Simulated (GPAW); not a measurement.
Planning a run of GPAW 26.7.0 on BeS (F-43m). The input:

```python
import json
import numpy as np
from gpaw.mpi import world
from gpaw.response.g0w0 import G0W0

gw = G0W0('full.gpw',
    filename='gw',
    kpts=[0, 12],
    bands=(2, 6),
    ecut=125,
    nbands=90,
    integrate_gamma='WS',
    ppa=True)
gw.calculate()
res = {mode: {k: v for k, v in r.items() if k != 'sigma_eskwn'}
       for mode, r in gw.all_results.items()}

if world.rank == 0:
    with open('result.json', 'w') as f:
        json.dump(res, f, default=lambda x: x.tolist())
```

The database entry behind the starting cell differs from later determinations by our own check (0.1 to 0.3 % short, probably kX units), so it need not match the best structure at ambient conditions.

```sh
mpirun -n 4 gpaw python run.py
```

The stored states that it reads are on a 6×6×6 mesh. The structure is cubic, space group F-43m (No. 216). The conventional cell has a = 4.850 Å, b = 4.850 Å, c = 4.850 Å, α = 90.00°, β = 90.00°, γ = 90.00°. Nearest to Be lie 4 S at 2.10 Å. S has 4 Be at 2.10 Å nearest. Farther neighbours and most contacts between anions are not listed.

Estimate wall time and host memory on 4 MPI ranks of Arm Neoverse V1, shared host.

It took 37 s; on shared hardware allow 19 s to 75 s. Peak host memory was 0.96 GiB.

The screening grows as filled bands × empty bands × pairs of k points, times the square of the screening basis for the matrix.

[Paths, hosts, dates, memory and timing lines, banners, echoed tables and standing remarks are left out of the program output.]

[Logs are printed without paths, hosts, clocks, repeated set-up lines and the standing remarks that a program may print on its own settings, such as how far it seeks lower states.]

[Runs of the session that timed out or met a known fault of the program may be left out.]

[Hosts, paths, dates, database ids (printed as entryN), source tags and the programs' standing remarks are cut or masked in the printed files.]
